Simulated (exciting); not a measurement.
**Electron–core-hole interaction in the Rb L₃ spectrum of RbBr**

Aim: the Rb L₃ absorption edge of RbBr with the electron–hole interaction treated explicitly, and what each term of the kernel does.

Main program and level: exciting sodium; X-ray absorption, core-level Bethe-Salpeter equation, exchange and statically screened direct term, Tamm-Dancoff, all-electron LAPW+lo LDA.

This is a report of a sequence of runs, with most program output left out.

## 1. Set-up

It takes space group Pm-3m (No. 221, cubic). The conventional cell has a = 4.126 Å, b = 4.126 Å, c = 4.126 Å, α = 90.00°, β = 90.00°, γ = 90.00°. Nearest to Rb lie 8 Br at 3.57 Å. Nearest to Br lie 8 Rb at 3.57 Å. Farther neighbours and most contacts between anions are not listed.

As a file:

```xyz
2
Lattice="4.1261 0.0000 0.0000 0.0000 4.1261 0.0000 0.0000 0.0000 4.1261" Properties=species:S:1:pos:R:3 pbc="T T T"
Rb    0.0000    0.0000    0.0000
Br    2.0630    2.0630    2.0630
```

Differences between curves are given as r.m.s. difference over r.m.s. height.

## 2. The self-consistent potential

The species files are the program's own, with muffin-tin radii set in the input.

Contents of input.xml:

```
<input>
  <title>RbBr</title>
  <structure speciespath="." autormt="false" epslat="1.0e-5">
    <crystal>
      <basevect>7.7971560646 0.0000000000 0.0000000000</basevect>
      <basevect>0.0000000000 7.7971560646 0.0000000000</basevect>
      <basevect>0.0000000000 0.0000000000 7.7971560646</basevect>
    </crystal>
    <species speciesfile="Rb.xml" rmt="2.464">
      <atom coord="0.0000000000 0.0000000000 0.0000000000"/>
    </species>
    <species speciesfile="Br.xml" rmt="2.300">
      <atom coord="0.5000000000 0.5000000000 0.5000000000"/>
    </species>
  </structure>
  <groundstate do="fromscratch" xctype="LDA_PW" ngridk="4 4 4" rgkmax="7" gmaxvr="14" nempty="8" swidth="0.001" maxscl="100" epsengy="1e-5"/>
</input>
```

On the command line:

```
$ OMP_NUM_THREADS=1 mpirun -n 4 exciting
```

The job ended after 30 s (4 MPI ranks of Intel Xeon at 2.70GHz, shared host).

The warnings file holds hints only, no warning.

The mesh shows a gap of 3.68 eV. Core levels (Dirac, from the valence top):

| atom | level | energy (eV) |
| --- | --- | --- |
| Rb | 2s1/2 | -1997.5 |
| Rb | 2p1/2 | -1812.6 |
| Rb | 2p3/2 | -1752.0 |
| Rb | 3s1/2 | -289.9 |
| Rb | 3p1/2 | -223.7 |
| Rb | 3p3/2 | -214.5 |
| Rb | 3d3/2 | -98.1 |
| Rb | 3d5/2 | -96.6 |

## 3. A richer basis for the empty states

Each species file gets more local orbitals, built from u and its energy derivative at 0.15 Ha and u at 0.9 Ha.

input.xml is that of step 2.

Contents of SPECIES.xml, added lines:

```
<lo l="L">  <!-- L = 0, 1, 2 -->
  <wf matchingOrder="0" trialEnergy="0.1500" searchE="false"/>
  <wf matchingOrder="1" trialEnergy="0.1500" searchE="false"/>
  <wf matchingOrder="0" trialEnergy="0.9000" searchE="false"/>
</lo>
```

On the command line:

```
$ OMP_NUM_THREADS=1 mpirun -n 4 exciting
```

Wall time 26 s (4 MPI ranks).

Against the first ground state the total energy moves by -2 meV an atom and the gap by 0.00 eV.

## 4. Screening, kernels and BSE for Rb atom 1

The absorber has 8 Br at 3.57 Å (cubic, site symmetry m-3m).

input.xml: that of step 3 with these lines changed.

```diff
@@ -15,3 +15,19 @@
   </structure>
-  <groundstate do="fromscratch" xctype="LDA_PW" ngridk="4 4 4" rgkmax="7" gmaxvr="14" nempty="8" swidth="0.001" maxscl="100" epsengy="1e-5"/>
+  <groundstate do="skip" xctype="LDA_PW" ngridk="4 4 4" rgkmax="7" gmaxvr="14" nempty="8" swidth="0.001" maxscl="100" epsengy="1e-5"/>
+  <xs xstype="BSE" ngridk="3 3 3" ngridq="3 3 3" vkloff="0.097 0.273 0.493" rgkmax="7" nempty="35" gqmax="3" lmaxapwwf="5" lmaxemat="3" broad="0.02352" tevout="true">
+    <energywindow intv="64.078 65.695" points="439"/>
+    <screening screentype="full" nempty="56"/>
+    <BSE xas="true" xasspecies="1" xasatom="1" xasedge="L3" bsetype="singlet" nstlxas="1 31"/>
+    <qpointset>
+      <qpoint>0 0 0</qpoint>
+    </qpointset>
+    <plan>
+      <doonly task="xsgeneigvec"/>
+      <doonly task="writepmatxs"/>
+      <doonly task="scrgeneigvec"/>
+      <doonly task="scrwritepmat"/>
+      <doonly task="screen"/>
+      <doonly task="scrcoulint"/>
+    </plan>
+  </xs>
 </input>
```

Contents of input.xml for the exchange start (cutoff and plan only):

```
  gqmax="2"
  <plan>
    <doonly task="exccoulint"/>
  </plan>
```

Contents of input.xml for the last start (plan only):

```
  <plan>
    <doonly task="bse"/>
  </plan>
```

On the command line:

```
$ OMP_NUM_THREADS=1 mpirun -n 4 exciting
$ OMP_NUM_THREADS=1 mpirun -n 4 exciting
$ OMP_NUM_THREADS=4 exciting
```

Wall time 9.6 min (4 MPI ranks).

Wall time by task: xsgeneigvec 6.1 s, writepmatxs 6.5 s, scrgeneigvec 3.2 s, scrwritepmat 3.8 s, screen 16 s, scrcoulint 81 s, exccoulint 6.7 min, bse 56 s.

The Rb L₃ spectrum of Rb atom 1 (energy from the Kohn–Sham onset, core level to the lowest empty state found on the meshes used, 1755.64 eV; the ground-state mesh sets it, and the shifted mesh has its lowest transition 0.86 eV above it; Im ε scaled to the maximum of the singlet run; cut below the end of the band set):

| E (eV) | Im ε |
| --- | --- |
| -5.5 | 0.02 |
| -5.0 | 0.03 |
| -4.5 | 0.03 |
| -4.0 | 0.04 |
| -3.5 | 0.06 |
| -3.0 | 0.08 |
| -2.5 | 0.12 |
| -2.0 | 0.19 |
| -1.5 | 0.34 |
| -1.0 | 0.65 |
| -0.5 | 0.87 |
| 0.0 | 0.99 |
| 0.5 | 0.66 |
| 1.0 | 0.40 |
| 1.5 | 0.31 |
| 2.0 | 0.28 |
| 2.5 | 0.25 |
| 3.0 | 0.22 |
| 3.5 | 0.22 |
| 4.0 | 0.24 |
| 4.5 | 0.28 |
| 5.0 | 0.31 |
| 5.5 | 0.29 |
| 6.0 | 0.23 |
| 6.5 | 0.19 |
| 7.0 | 0.18 |
| 7.5 | 0.17 |
| 8.0 | 0.15 |
| 8.5 | 0.14 |
| 9.0 | 0.15 |
| 9.5 | 0.17 |
| 10.0 | 0.18 |
| 10.5 | 0.19 |
| 11.0 | 0.21 |
| 11.5 | 0.22 |
| 12.0 | 0.22 |
| 12.5 | 0.22 |
| 13.0 | 0.20 |
| 13.5 | 0.18 |
| 14.0 | 0.17 |
| 14.5 | 0.17 |
| 15.0 | 0.16 |
| 15.5 | 0.16 |
| 16.0 | 0.16 |
| 16.5 | 0.15 |
| 17.0 | 0.13 |
| 17.5 | 0.13 |
| 18.0 | 0.12 |
| 18.5 | 0.11 |
| 19.0 | 0.12 |
| 19.5 | 0.13 |
| 20.0 | 0.13 |
| 20.5 | 0.13 |
| 21.0 | 0.12 |
| 21.5 | 0.11 |
| 22.0 | 0.10 |

Maxima (height): -0.1 eV (1.00), 5.1 eV (0.31) and 12.2 eV (0.22).

The Hamiltonian has 3348 rows. The lowest groups of eigenvalues and the brightest ones, on the scale above (the program counts from the shifted mesh's onset, 0.86 eV higher). Core spinors bring spin-forbidden partners, so dark means forbidden by spin or by symmetry, and the shifted mesh splits states that symmetry would keep together:

| energy (eV) | states within 10 meV | relative strength |
| --- | --- | --- |
| -1.164 | 4 | 0.12 |
| -0.804 | 4 | 0.85 |
| -0.752 | 4 | 0.79 |
| -0.149 | 4 | 0.26 |
| 0.009 | 4 | 1.00 |
| 0.033 | 4 | 0.94 |
| 0.049 | 4 | 0.75 |
| 5.035 | 4 | 0.30 |

## 5. Independent particles

input.xml: that of step 4 with these lines changed.

```diff
@@ -19,3 +19,3 @@
     <screening screentype="full" nempty="56"/>
-    <BSE xas="true" xasspecies="1" xasatom="1" xasedge="L3" bsetype="singlet" nstlxas="1 31"/>
+    <BSE xas="true" xasspecies="1" xasatom="1" xasedge="L3" bsetype="IP" nstlxas="1 31"/>
     <qpointset>
@@ -24,8 +24,3 @@
     <plan>
-      <doonly task="xsgeneigvec"/>
-      <doonly task="writepmatxs"/>
-      <doonly task="scrgeneigvec"/>
-      <doonly task="scrwritepmat"/>
-      <doonly task="screen"/>
-      <doonly task="scrcoulint"/>
+      <doonly task="bse"/>
     </plan>
```

On the command line:

```
$ OMP_NUM_THREADS=4 exciting
```

Wall time 3 s (4 threads).

Maxima (height): 5.4 eV (0.36), 8.7 eV (0.44), 14.4 eV (0.31), 17.6 eV (0.28) and 21.4 eV (0.24). Against the singlet run the r.m.s. difference is 86 %. The highest maximum lies at 8.7 eV (0.44), against -0.1 eV (1.00).

## 6. Exchange alone

input.xml: that of step 5 with these lines changed.

```diff
@@ -19,3 +19,3 @@
     <screening screentype="full" nempty="56"/>
-    <BSE xas="true" xasspecies="1" xasatom="1" xasedge="L3" bsetype="IP" nstlxas="1 31"/>
+    <BSE xas="true" xasspecies="1" xasatom="1" xasedge="L3" bsetype="RPA" nstlxas="1 31"/>
     <qpointset>
```

On the command line:

```
$ OMP_NUM_THREADS=4 exciting
```

Wall time 63 s (4 threads).

Maxima (height): 5.4 eV (0.36), 8.7 eV (0.44), 14.4 eV (0.31), 17.6 eV (0.28) and 21.4 eV (0.24). The spectrum is that of the independent-particle run within 1 %.

## 7. Direct term alone

input.xml: that of step 6 with these lines changed.

```diff
@@ -19,3 +19,3 @@
     <screening screentype="full" nempty="56"/>
-    <BSE xas="true" xasspecies="1" xasatom="1" xasedge="L3" bsetype="RPA" nstlxas="1 31"/>
+    <BSE xas="true" xasspecies="1" xasatom="1" xasedge="L3" bsetype="triplet" nstlxas="1 31"/>
     <qpointset>
```

On the command line:

```
$ OMP_NUM_THREADS=4 exciting
```

The job ended after 64 s (4 threads).

Maxima (height): -0.1 eV (1.00), 5.1 eV (0.31) and 12.2 eV (0.22). The spectrum is that of the singlet run within 1 %.

## 8. Broadening

Changed against the first singlet run: half width (eV) from 0.64 to 1.92.

input.xml: that of step 7 with these lines changed.

```diff
@@ -16,6 +16,6 @@
   <groundstate do="skip" xctype="LDA_PW" ngridk="4 4 4" rgkmax="7" gmaxvr="14" nempty="8" swidth="0.001" maxscl="100" epsengy="1e-5"/>
-  <xs xstype="BSE" ngridk="3 3 3" ngridq="3 3 3" vkloff="0.097 0.273 0.493" rgkmax="7" nempty="35" gqmax="3" lmaxapwwf="5" lmaxemat="3" broad="0.02352" tevout="true">
+  <xs xstype="BSE" ngridk="3 3 3" ngridq="3 3 3" vkloff="0.097 0.273 0.493" rgkmax="7" nempty="35" gqmax="3" lmaxapwwf="5" lmaxemat="3" broad="0.07056" tevout="true">
     <energywindow intv="64.078 65.695" points="439"/>
     <screening screentype="full" nempty="56"/>
-    <BSE xas="true" xasspecies="1" xasatom="1" xasedge="L3" bsetype="triplet" nstlxas="1 31"/>
+    <BSE xas="true" xasspecies="1" xasatom="1" xasedge="L3" bsetype="singlet" nstlxas="1 31"/>
     <qpointset>
```

On the command line:

```
$ OMP_NUM_THREADS=4 exciting
```

It took 60 s on 4 threads.

The spectrum differs from the singlet run by 38 % r.m.s. The highest maximum lies at -0.1 eV (0.46), against -0.1 eV (1.00). Only the width of each line changes; the area stays. A table step wider than the lines misses their tops.

| E (eV) | first run | this run |
| --- | --- | --- |
| -11.0 | 0.01 | 0.02 |
| -10.0 | 0.01 | 0.02 |
| -9.0 | 0.01 | 0.03 |
| -8.0 | 0.01 | 0.03 |
| -7.0 | 0.02 | 0.04 |
| -6.0 | 0.02 | 0.06 |
| -5.0 | 0.03 | 0.08 |
| -4.0 | 0.04 | 0.11 |
| -3.0 | 0.08 | 0.17 |
| -2.0 | 0.19 | 0.27 |
| -1.0 | 0.65 | 0.40 |
| 0.0 | 0.99 | 0.46 |
| 1.0 | 0.40 | 0.39 |
| 2.0 | 0.28 | 0.31 |
| 3.0 | 0.22 | 0.27 |
| 4.0 | 0.24 | 0.25 |
| 5.0 | 0.31 | 0.24 |
| 6.0 | 0.23 | 0.22 |
| 7.0 | 0.18 | 0.20 |
| 8.0 | 0.15 | 0.18 |
| 9.0 | 0.15 | 0.17 |
| 10.0 | 0.18 | 0.18 |
| 11.0 | 0.21 | 0.19 |
| 12.0 | 0.22 | 0.19 |
| 13.0 | 0.20 | 0.18 |
| 14.0 | 0.17 | 0.17 |
| 15.0 | 0.16 | 0.16 |
| 16.0 | 0.16 | 0.15 |
| 17.0 | 0.13 | 0.14 |
| 18.0 | 0.12 | 0.13 |
| 19.0 | 0.12 | 0.12 |
| 20.0 | 0.13 | 0.12 |
| 21.0 | 0.12 | 0.11 |
| 22.0 | 0.10 | 0.10 |

## 9. Coarser mesh

Changed against the first singlet run: k mesh from 3×3×3 to 2×2×2.

input.xml: that of step 8 with these lines changed.

```diff
@@ -16,3 +16,3 @@
   <groundstate do="skip" xctype="LDA_PW" ngridk="4 4 4" rgkmax="7" gmaxvr="14" nempty="8" swidth="0.001" maxscl="100" epsengy="1e-5"/>
-  <xs xstype="BSE" ngridk="3 3 3" ngridq="3 3 3" vkloff="0.097 0.273 0.493" rgkmax="7" nempty="35" gqmax="3" lmaxapwwf="5" lmaxemat="3" broad="0.07056" tevout="true">
+  <xs xstype="BSE" ngridk="2 2 2" ngridq="2 2 2" vkloff="0.097 0.273 0.493" rgkmax="7" nempty="35" gqmax="3" lmaxapwwf="5" lmaxemat="3" broad="0.02352" tevout="true">
     <energywindow intv="64.078 65.695" points="439"/>
@@ -24,3 +24,8 @@
     <plan>
-      <doonly task="bse"/>
+      <doonly task="xsgeneigvec"/>
+      <doonly task="writepmatxs"/>
+      <doonly task="scrgeneigvec"/>
+      <doonly task="scrwritepmat"/>
+      <doonly task="screen"/>
+      <doonly task="scrcoulint"/>
     </plan>
```

Contents of input.xml for the exchange start (cutoff and plan only):

```
  gqmax="2"
  <plan>
    <doonly task="exccoulint"/>
  </plan>
```

Contents of input.xml for the last start (plan only):

```
  <plan>
    <doonly task="bse"/>
  </plan>
```

On the command line:

```
$ OMP_NUM_THREADS=1 mpirun -n 4 exciting
$ OMP_NUM_THREADS=1 mpirun -n 4 exciting
$ OMP_NUM_THREADS=4 exciting
```

It took 2.9 min on 4 MPI ranks.

These settings are cheaper. Against the singlet run the r.m.s. difference is 8 %. The highest maximum lies at 0.0 eV (0.95), against -0.1 eV (1.00). The first bright state moves from -1.16 to -1.03 eV. The lowest bare transition of this run lies at 1.58 eV, against 0.86. A coarse mesh samples few band energies, and it inflates the long-range part of the attraction.

| E (eV) | first run | this run |
| --- | --- | --- |
| -5.0 | 0.03 | 0.03 |
| -4.0 | 0.04 | 0.04 |
| -3.0 | 0.08 | 0.07 |
| -2.0 | 0.19 | 0.17 |
| -1.0 | 0.65 | 0.58 |
| 0.0 | 0.99 | 0.95 |
| 1.0 | 0.40 | 0.43 |
| 2.0 | 0.28 | 0.28 |
| 3.0 | 0.22 | 0.25 |
| 4.0 | 0.24 | 0.23 |
| 5.0 | 0.31 | 0.30 |
| 6.0 | 0.23 | 0.24 |
| 7.0 | 0.18 | 0.15 |
| 8.0 | 0.15 | 0.18 |
| 9.0 | 0.15 | 0.17 |
| 10.0 | 0.18 | 0.20 |
| 11.0 | 0.21 | 0.22 |
| 12.0 | 0.22 | 0.21 |
| 13.0 | 0.20 | 0.21 |
| 14.0 | 0.17 | 0.15 |
| 15.0 | 0.16 | 0.13 |
| 16.0 | 0.16 | 0.15 |
| 17.0 | 0.13 | 0.15 |
| 18.0 | 0.12 | 0.14 |
| 19.0 | 0.12 | 0.16 |
| 20.0 | 0.13 | 0.13 |
| 21.0 | 0.12 | 0.11 |
| 22.0 | 0.10 | 0.10 |

## 10. From independent particles to the full kernel

| level | curve passes 0.15 (eV) | highest maximum (eV) | its height |
| --- | --- | --- | --- |
| IP | 2.3 | 8.7 | 0.44 |
| RPA | 2.3 | 8.7 | 0.44 |
| direct only | -2.2 | -0.1 | 1.00 |
| singlet | -2.2 | -0.1 | 1.00 |

| E (eV) | IP | RPA | direct only | singlet |
| --- | --- | --- | --- | --- |
| -5.0 | 0.01 | 0.01 | 0.03 | 0.03 |
| -4.0 | 0.01 | 0.01 | 0.04 | 0.04 |
| -3.0 | 0.01 | 0.01 | 0.08 | 0.08 |
| -2.0 | 0.01 | 0.01 | 0.19 | 0.19 |
| -1.0 | 0.02 | 0.02 | 0.65 | 0.65 |
| 0.0 | 0.03 | 0.03 | 0.99 | 0.99 |
| 1.0 | 0.05 | 0.05 | 0.39 | 0.40 |
| 2.0 | 0.12 | 0.12 | 0.28 | 0.28 |
| 3.0 | 0.19 | 0.19 | 0.22 | 0.22 |
| 4.0 | 0.25 | 0.25 | 0.24 | 0.24 |
| 5.0 | 0.34 | 0.33 | 0.31 | 0.31 |
| 6.0 | 0.31 | 0.31 | 0.23 | 0.23 |
| 7.0 | 0.25 | 0.25 | 0.18 | 0.18 |
| 8.0 | 0.38 | 0.38 | 0.15 | 0.15 |
| 9.0 | 0.40 | 0.40 | 0.15 | 0.15 |
| 10.0 | 0.22 | 0.22 | 0.18 | 0.18 |
| 11.0 | 0.19 | 0.19 | 0.21 | 0.21 |
| 12.0 | 0.21 | 0.21 | 0.22 | 0.22 |
| 13.0 | 0.26 | 0.26 | 0.20 | 0.20 |
| 14.0 | 0.29 | 0.29 | 0.17 | 0.17 |
| 15.0 | 0.28 | 0.28 | 0.16 | 0.16 |
| 16.0 | 0.27 | 0.27 | 0.16 | 0.16 |
| 17.0 | 0.26 | 0.26 | 0.13 | 0.13 |
| 18.0 | 0.26 | 0.26 | 0.12 | 0.12 |
| 19.0 | 0.23 | 0.23 | 0.12 | 0.12 |
| 20.0 | 0.20 | 0.20 | 0.13 | 0.13 |
| 21.0 | 0.23 | 0.23 | 0.12 | 0.12 |
| 22.0 | 0.23 | 0.23 | 0.10 | 0.10 |

## 11. Results

* absorber and edge: Rb L₃, atom 1
* surroundings: 8 Br at 3.57 Å (cubic, site symmetry m-3m)
* first bright state: -1.16 eV from the Kohn–Sham onset, on this mesh
* highest maximum: -0.1 eV
* cost of the BSE run: 9.6 min on 4 MPI ranks of Intel Xeon at 2.70GHz, shared host; the last task ran on as many threads

What this shows: Is a core exciton bound? Yes on this mesh: the first bright state (over 5 % of the brightest) lies at -1.16 eV from the Kohn–Sham onset and at -2.02 eV from the lowest bare transition of its own mesh. Changing the half width (eV) from 0.64 to 1.92 alters the spectrum by 38 % r.m.s. Exchange alone changes the independent-particle spectrum by 0.1 % r.m.s. Leaving exchange out of the full kernel changes the spectrum by 0.2 % r.m.s. With 27 k points the binding energies are rough, and fine structure above the first lines is partly noise of the mesh. Exchange and the short-range direct term aren't converged in the kernel cutoff. The zero comes from the unshifted 4×4×4 ground-state mesh; it is exact only where the band minimum lies on that mesh. The conduction states carry no spin here, so the exchange coupling to the spinor core hole is only partly held. This core level is treated alone, with no coupling to its spin–orbit partner. The Kohn–Sham onset, 1756 eV, is no photon energy (tabulated edge of the element: 1804 eV): the scale needs a rigid shift. No quasiparticle correction widens the gap or stretches the bands. Vibrations and energy-dependent lifetimes are left out. The structure is a Materials Project entry, computed there, and may be a hypothetical form.

[Logs are printed without paths, hosts, clocks, repeated set-up lines and the standing remarks that a program may print on its own settings, such as how far it seeks lower states.]

[Hosts, paths, dates, database ids (printed as entryN), source tags and the programs' standing remarks are cut or masked in the printed files.]
